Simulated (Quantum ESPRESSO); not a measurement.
## DyAlO3 with and without spin polarisation

Aim: the moments that DyAlO3 holds when they start parallel.

Method: PBE; plane waves with SSSP 1.3 efficiency PBE potentials, no spin-orbit coupling, in Quantum ESPRESSO 7.5.

### 1. Starting point

It takes space group Pm-3m (No. 221, cubic). Conventional cell: a = 3.711 Å, b = 3.711 Å, c = 3.711 Å, α = 90.00°, β = 90.00°, γ = 90.00°. Nearest to Dy lie 12 O at 2.62 Å. Al has 6 O at 1.86 Å nearest. Nearest to O lie 2 Al at 1.86 Å and 4 Dy at 2.62 Å. Farther neighbours and most contacts between anions are not listed.

The cell comes from Materials Project 2023-11-01, a database of computed structures, and need not be the stable phase.

### 2. Start 1: ferro +

The signs are those of the starting moments on the seeded atoms, the atoms that are given a moment.

Input file pw.in:

```
&CONTROL
  calculation = 'scf'
  prefix = 'pwscf'
  outdir = './tmp'
  pseudo_dir = './pseudo'
  disk_io = 'nowf'
/
&SYSTEM
  ibrav = 0
  celldm(1) = 8
  nat = 5
  ntyp = 3
  ecutwfc = 55
  ecutrho = 440
  nbnd = 32
  occupations = 'smearing'
  smearing = 'fd'
  degauss = 0.00999582
  nspin = 2
  starting_magnetization(1) = 0.25
  starting_magnetization(2) = 0
  starting_magnetization(3) = 0
/
&ELECTRONS
  conv_thr = 5d-07
  electron_maxstep = 150
  mixing_beta = 0.3
  diagonalization = 'cg'
/
ATOMIC_SPECIES
Dy    162.5000 Dy.paw.z_20.atompaw.wentzcovitch.v1.2.upf
Al     26.9815 Al.pbe-n-kjpaw_psl.1.0.0.UPF
O      15.9990 O.pbe-n-kjpaw_psl.0.1.UPF
CELL_PARAMETERS alat
   0.8766550513549    0.0000000000000    0.0000000000000
   0.0000000000000    0.8766550513549    0.0000000000000
   0.0000000000000    0.0000000000000    0.8766550513549
ATOMIC_POSITIONS crystal
Dy      0.0000000000    0.0000000000    0.0000000000
Al      0.5000000000    0.5000000000    0.5000000000
O       0.5000000000    0.5000000000    0.0000000000
O       0.5000000000    0.0000000000    0.5000000000
O       0.0000000000    0.5000000000    0.5000000000
K_POINTS automatic
6 6 6 0 0 0
```

Started as:

```bash
OMP_NUM_THREADS=1 mpirun -n 2 pw.x -nk 2 -in pw.in > pw.out
```

Log:

```text
Program PWSCF v.7.5 starts

     file Dy.paw.z_20.atompaw.wentzcovitch.v1.2.upf: wavefunction(s)  6S 0P 5D 0D 4F 0F renormalized
     file Al.pbe-n-kjpaw_psl.1.0.0.UPF: wavefunction(s)  3S 3P renormalized
     file O.pbe-n-kjpaw_psl.0.1.UPF: wavefunction(s)  2P renormalized
     Message from routine setup:
     using ibrav=0 with symmetry is DISCOURAGED, use correct ibrav instead

     K-points division:     npool     =       2
     Subspace diagonalization in iterative solution of the eigenvalue problem:

     G-vector sticks info
     --------------------
     sticks:   dense  smooth     PW     G-vecs:    dense   smooth      PW
     Sum        1733     869    261                53811    19093    3191

     Using Slab Decomposition

     bravais-lattice index     =            0
     lattice parameter (alat)  =       8.0000  a.u.
     unit-cell volume          =     344.9500 (a.u.)^3
     number of atoms/cell      =            5
     number of atomic types    =            3
     number of electrons       =        41.00
     number of Kohn-Sham states=           32
     kinetic-energy cutoff     =      55.0000  Ry
     charge density cutoff     =     440.0000  Ry
     scf convergence threshold =      5.0E-07
     mixing beta               =       0.3000
     number of iterations used =            8  plain     mixing
     Exchange-correlation= SLA  PW   PBX  PBC
                           (   1   4   3   4   0   0   0)

     celldm(1)=   8.000000  celldm(2)=   0.000000  celldm(3)=   0.000000
     celldm(4)=   0.000000  celldm(5)=   0.000000  celldm(6)=   0.000000

     crystal axes: (cart. coord. in units of alat)
               a(1) = (   0.876655   0.000000   0.000000 )
               a(2) = (   0.000000   0.876655   0.000000 )
               a(3) = (   0.000000   0.000000   0.876655 )

     reciprocal axes: (cart. coord. in units 2 pi/alat)
               b(1) = (  1.140700  0.000000  0.000000 )
               b(2) = (  0.000000  1.140700  0.000000 )
               b(3) = (  0.000000  0.000000  1.140700 )

     PseudoPot. # 1 for Dy read from file:
     Dy.paw.z_20.atompaw.wentzcovitch.v1.2.upf
     Pseudo is Projector augmented-wave + core cor, Zval = 20.0
     Generated using ATOMPAW code
     Shape of augmentation charge: BESSEL
     Using radial grid of 1112 points,  8 beta functions with:
                l(1) =   0
                l(2) =   0
                l(3) =   1
                l(4) =   1
                l(5) =   2
                l(6) =   2
                l(7) =   3
                l(8) =   3
     Q(r) pseudized with 0 coefficients

     PseudoPot. # 2 for Al read from file:
     Al.pbe-n-kjpaw_psl.1.0.0.UPF
     Pseudo is Projector augmented-wave + core cor, Zval =  3.0
     Generated using "atomic" code by A. Dal Corso  v.5.1
     Shape of augmentation charge: PSQ
     Using radial grid of 1135 points,  6 beta functions with:
                l(1) =   0
                l(2) =   0
                l(3) =   1
                l(4) =   1
                l(5) =   2
                l(6) =   2
     Q(r) pseudized with 0 coefficients

     PseudoPot. # 3 for O  read from file:
     O.pbe-n-kjpaw_psl.0.1.UPF
     Pseudo is Projector augmented-wave + core cor, Zval =  6.0
     Generated using "atomic" code by A. Dal Corso  v.5.0.99 svn rev. 10869
     Shape of augmentation charge: BESSEL
     Using radial grid of 1095 points,  4 beta functions with:
                l(1) =   0
                l(2) =   0
                l(3) =   1
                l(4) =   1
     Q(r) pseudized with 0 coefficients

     atomic species   valence    mass     pseudopotential
     Dy               20.00   162.50000     Dy( 1.00)
     Al                3.00    26.98150     Al( 1.00)
     O                 6.00    15.99900     O ( 1.00)

     Starting magnetic structure
     atomic species   magnetization
     Dy              0.250
     Al              0.000
     O               0.000

     48 Sym. Ops., with inversion, found

   Cartesian axes

     site n.     atom                  positions (alat units)
         1        Dy     tau(   1) = (   0.0000000   0.0000000   0.0000000  )
         2        Al     tau(   2) = (   0.4383275   0.4383275   0.4383275  )
         3        O      tau(   3) = (   0.4383275   0.4383275   0.0000000  )
         4        O      tau(   4) = (   0.4383275   0.0000000   0.4383275  )
         5        O      tau(   5) = (   0.0000000   0.4383275   0.4383275  )

     number of k points=    20  Fermi-Dirac smearing, width (Ry)=  0.0100
                       cart. coord. in units 2pi/alat
        k(    1) = (   0.0000000   0.0000000   0.0000000), wk =   0.0046296
        k(    2) = (   0.0000000   0.0000000   0.1901166), wk =   0.0277778
        k(    3) = (   0.0000000   0.0000000   0.3802332), wk =   0.0277778
        k(    4) = (   0.0000000   0.0000000  -0.5703498), wk =   0.0138889
        k(    5) = (   0.0000000   0.1901166   0.1901166), wk =   0.0555556
        [... 15 further k-points ...]

     Dense  grid:    53811 G-vectors     FFT dimensions: (  48,  48,  48)

     Smooth grid:    19093 G-vectors     FFT dimensions: (  36,  36,  36)

     Generating pointlists ...
     new r_m :   0.2557 (alat units)  2.0456 (a.u.) for type    1
     new r_m :   0.1808 (alat units)  1.4465 (a.u.) for type    2
     new r_m :   0.1808 (alat units)  1.4465 (a.u.) for type    3

     Initial potential from superposition of free atoms

     starting charge      40.9939, renormalised to      41.0000
     Starting wfcs are   48 randomized atomic wfcs
     Checking if some PAW data can be deallocated...

     Self-consistent Calculation

     iteration #  1     ecut=    55.00 Ry     beta= 0.30
     CG style diagonalization
     ethr =  1.00E-02,  avg # of iterations =  2.2

     total energy              =    -942.07203618 Ry
     estimated scf accuracy    <       1.50770081 Ry

     total magnetization       =     5.00 Bohr mag/cell
     absolute magnetization    =     5.11 Bohr mag/cell

     iteration #  2     ecut=    55.00 Ry     beta= 0.30
     CG style diagonalization
     ethr =  3.68E-03,  avg # of iterations =  3.2

     total energy              =    -941.94709848 Ry
     estimated scf accuracy    <       1.04313648 Ry

     total magnetization       =     3.90 Bohr mag/cell
     absolute magnetization    =     3.90 Bohr mag/cell

     iteration #  3     ecut=    55.00 Ry     beta= 0.30
     CG style diagonalization
     ethr =  2.54E-03,  avg # of iterations =  3.1

     total energy              =    -942.43902458 Ry
     estimated scf accuracy    <       0.36699097 Ry

     total magnetization       =     5.02 Bohr mag/cell
     absolute magnetization    =     5.17 Bohr mag/cell

     [... further iterations left out ...]

     iteration # 49     ecut=    55.00 Ry     beta= 0.30
     CG style diagonalization
     ethr =  3.27E-09,  avg # of iterations =  3.0

     total energy              =    -942.49059930 Ry
     estimated scf accuracy    <       0.00000367 Ry

     total magnetization       =     4.99 Bohr mag/cell
     absolute magnetization    =     5.00 Bohr mag/cell

     iteration # 50     ecut=    55.00 Ry     beta= 0.30
     CG style diagonalization
     ethr =  3.27E-09,  avg # of iterations =  3.1

     total energy              =    -942.49059832 Ry
     estimated scf accuracy    <       0.00000239 Ry

     total magnetization       =     4.99 Bohr mag/cell
     absolute magnetization    =     5.00 Bohr mag/cell

     iteration # 51     ecut=    55.00 Ry     beta= 0.30
     CG style diagonalization
     ethr =  3.27E-09,  avg # of iterations =  3.2

     total energy              =    -942.49059859 Ry
     estimated scf accuracy    <       0.00000053 Ry

     total magnetization       =     4.99 Bohr mag/cell
     absolute magnetization    =     4.99 Bohr mag/cell

     iteration # 52     ecut=    55.00 Ry     beta= 0.30
     CG style diagonalization
     ethr =  1.28E-09,  avg # of iterations =  3.1

     Magnetic moment per site  (integrated on atomic sphere of radius R)
     atom   1 (R=0.256)  charge= 16.8335  magn=  4.8553
     atom   2 (R=0.181)  charge=  0.4365  magn= -0.0006
     atom   3 (R=0.181)  charge=  5.2282  magn=  0.0318
     atom   4 (R=0.181)  charge=  5.2282  magn=  0.0318
     atom   5 (R=0.181)  charge=  5.2282  magn=  0.0318

     End of self-consistent calculation

     [... lines left out ...]
     the Fermi energy is    13.1310 ev

!    total energy              =    -942.49059866 Ry
     total all-electron energy =     -1715.174057 Ry
     estimated scf accuracy    <       0.00000019 Ry
     smearing contrib. (-TS)   =      -0.02389147 Ry
     internal energy E=F+TS    =    -942.46670719 Ry

     The total energy is F=E-TS. E is the sum of the following terms:
     one-electron contribution =    -145.23329039 Ry
     hartree contribution      =     101.18298812 Ry
     xc contribution           =     -53.55431962 Ry
     ewald contribution        =    -302.10228534 Ry
     one-center paw contrib.   =    -542.75979996 Ry

     total magnetization       =     4.99 Bohr mag/cell
     absolute magnetization    =     4.99 Bohr mag/cell

     convergence has been achieved in  52 iterations

=------------------------------------------------------------------------------=
   JOB DONE.
=------------------------------------------------------------------------------=
```

It took 5 min on 2 MPI ranks of Intel Xeon Platinum 8488C (Sapphire Rapids), shared host; peak memory 0.73 GiB; 10 min of CPU time.

Spin moment in the atom's sphere by atom:

| atom | spin moment in the atom's sphere (μB) |
| --- | --- |
| Dy1 | 4.86 |
| Al2 | 0.00 |
| O3 | 0.03 |
| O4 | 0.03 |
| O5 | 0.03 |

Read from the output:

```yaml
smearing_term_ts: 0.3251 eV
magnetization: 4.992 μB
absolute_magnetization: 4.995 μB
final_state: ferromagnetic
```

### 3. Start 2: no spin polarisation

pw.in: that of step 2 with these lines changed.

```diff
@@ -14,3 +14,3 @@
   ecutrho = 440
-  nbnd = 32
+  nbnd = 30
   occupations = 'smearing'
@@ -18,6 +18,2 @@
   degauss = 0.00999582
-  nspin = 2
-  starting_magnetization(1) = 0.25
-  starting_magnetization(2) = 0
-  starting_magnetization(3) = 0
 /
```

Log:

```text
[banner, memory and clock lines left out]
Program PWSCF v.7.5 starts

     file Dy.paw.z_20.atompaw.wentzcovitch.v1.2.upf: wavefunction(s)  6S 0P 5D 0D 4F 0F renormalized
     file Al.pbe-n-kjpaw_psl.1.0.0.UPF: wavefunction(s)  3S 3P renormalized
     file O.pbe-n-kjpaw_psl.0.1.UPF: wavefunction(s)  2P renormalized
     Message from routine setup:
     using ibrav=0 with symmetry is DISCOURAGED, use correct ibrav instead

     bravais-lattice index     =            0
     lattice parameter (alat)  =       8.0000  a.u.
     unit-cell volume          =     344.9500 (a.u.)^3
     number of atoms/cell      =            5
     number of atomic types    =            3
     number of electrons       =        41.00
     number of Kohn-Sham states=           30
     kinetic-energy cutoff     =      55.0000  Ry
     charge density cutoff     =     440.0000  Ry
     scf convergence threshold =      5.0E-07
     mixing beta               =       0.3000
     number of iterations used =            8  plain     mixing
     Exchange-correlation= SLA  PW   PBX  PBC
                           (   1   4   3   4   0   0   0)

     celldm(1)=   8.000000  celldm(2)=   0.000000  celldm(3)=   0.000000
     celldm(4)=   0.000000  celldm(5)=   0.000000  celldm(6)=   0.000000

     crystal axes: (cart. coord. in units of alat)
               a(1) = (   0.876655   0.000000   0.000000 )
               a(2) = (   0.000000   0.876655   0.000000 )
               a(3) = (   0.000000   0.000000   0.876655 )

     reciprocal axes: (cart. coord. in units 2 pi/alat)
               b(1) = (  1.140700  0.000000  0.000000 )
               b(2) = (  0.000000  1.140700  0.000000 )
               b(3) = (  0.000000  0.000000  1.140700 )

     PseudoPot. # 1 for Dy read from file:
     Dy.paw.z_20.atompaw.wentzcovitch.v1.2.upf
     Pseudo is Projector augmented-wave + core cor, Zval = 20.0

     PseudoPot. # 2 for Al read from file:
     Al.pbe-n-kjpaw_psl.1.0.0.UPF
     Pseudo is Projector augmented-wave + core cor, Zval =  3.0

     PseudoPot. # 3 for O  read from file:
     O.pbe-n-kjpaw_psl.0.1.UPF
     Pseudo is Projector augmented-wave + core cor, Zval =  6.0

     atomic species   valence    mass     pseudopotential
     Dy               20.00   162.50000     Dy( 1.00)
     Al                3.00    26.98150     Al( 1.00)
     O                 6.00    15.99900     O ( 1.00)

     48 Sym. Ops., with inversion, found

   Cartesian axes

     site n.     atom                  positions (alat units)
         1        Dy     tau(   1) = (   0.0000000   0.0000000   0.0000000  )
         2        Al     tau(   2) = (   0.4383275   0.4383275   0.4383275  )
         3        O      tau(   3) = (   0.4383275   0.4383275   0.0000000  )
         4        O      tau(   4) = (   0.4383275   0.0000000   0.4383275  )
         5        O      tau(   5) = (   0.0000000   0.4383275   0.4383275  )

     number of k points=    20  Fermi-Dirac smearing, width (Ry)=  0.0100
                       cart. coord. in units 2pi/alat
        k(    1) = (   0.0000000   0.0000000   0.0000000), wk =   0.0092593
        k(    2) = (   0.0000000   0.0000000   0.1901166), wk =   0.0555556
        k(    3) = (   0.0000000   0.0000000   0.3802332), wk =   0.0555556
        k(    4) = (   0.0000000   0.0000000  -0.5703498), wk =   0.0277778
        k(    5) = (   0.0000000   0.1901166   0.1901166), wk =   0.1111111
        [... 15 further k-points ...]

     Dense  grid:    53811 G-vectors     FFT dimensions: (  48,  48,  48)

     Smooth grid:    19093 G-vectors     FFT dimensions: (  36,  36,  36)

     Initial potential from superposition of free atoms

     starting charge      40.9939, renormalised to      41.0000
     Starting wfcs are   48 randomized atomic wfcs
     Checking if some PAW data can be deallocated...

     Self-consistent Calculation

     iteration #  1     ecut=    55.00 Ry     beta= 0.30
     CG style diagonalization
     ethr =  1.00E-02,  avg # of iterations =  2.2

     total energy              =    -941.82802018 Ry
     estimated scf accuracy    <       1.41610159 Ry

     iteration #  2     ecut=    55.00 Ry     beta= 0.30
     CG style diagonalization
     ethr =  3.45E-03,  avg # of iterations =  3.2

     total energy              =    -940.52852621 Ry
     estimated scf accuracy    <      11.89012974 Ry

     [... further iterations left out ...]

     iteration # 30     ecut=    55.00 Ry     beta= 0.30
     CG style diagonalization
     ethr =  5.81E-09,  avg # of iterations =  3.4

     total energy              =    -942.21089692 Ry
     estimated scf accuracy    <       0.00000356 Ry

     iteration # 31     ecut=    55.00 Ry     beta= 0.30
     CG style diagonalization
     ethr =  5.81E-09,  avg # of iterations =  3.1

     End of self-consistent calculation

     [... lines left out ...]
     the Fermi energy is    12.8861 ev

!    total energy              =    -942.21089738 Ry
     total all-electron energy =     -1714.894356 Ry
     estimated scf accuracy    <       0.00000001 Ry
     smearing contrib. (-TS)   =      -0.07767185 Ry
     internal energy E=F+TS    =    -942.13322553 Ry

     The total energy is F=E-TS. E is the sum of the following terms:
     one-electron contribution =    -146.17224767 Ry
     hartree contribution      =     102.17850134 Ry
     xc contribution           =     -53.11617326 Ry
     ewald contribution        =    -302.10228534 Ry
     one-center paw contrib.   =    -542.92102060 Ry

     convergence has been achieved in  31 iterations
```

It took 1.7 min on 2 MPI ranks; peak memory 0.69 GiB; 3.4 min of CPU time.

Numbers from this step:

- smearing term TS: 1.057 eV
- final state: non-magnetic (no spin polarisation)

### 4. The states side by side

An order is kept where moments of 0.15 μB or more survive with the typed signs; meshes match where a doubled cell samples the same k points as the first cell.

Orders:

```csv
start,final state,typed order kept,energy over the lowest (meV a seeded atom),largest site moment (μB),net moment (μB a cell of the first run),mesh matched,CPU time (s)
ferro +,ferromagnetic,yes,0,4.855,4.992,yes,598.1
no spin polarisation,non-magnetic,-,3806,0,0,yes,203
```

### 5. Summary of results

```
state found           : ferromagnetic (from ferro +)
largest site moment   : 4.86 μB
state without moments : 3806 meV a seeded atom higher
```

In words: No opposed start was run, so this says nothing of the order that the crystal takes. Open 4f shells have many stationary orbital fillings, so the state need not be the lowest, and spin-only moments miss the orbital part. Without a U the 4f states are treated as itinerant, which they seldom are. Energies are free energies at an electronic temperature of 1580 K, which lowers moments and differences where the moments are itinerant.

[Logs and program files are shortened in this print: banners, set-up blocks, solver, clock and traceback lines can be left out without a mark of their own.]

[Logs are printed without paths, hosts, clocks, repeated set-up lines and the standing remarks that a program may print on its own settings, such as how far it seeks lower states.]

[Hosts, paths, dates, database ids (printed as entryN), source tags and the programs' standing remarks are cut or masked in the printed files.]

[Where a cell is said to come from a database of computed structures, the database is the Materials Project.]
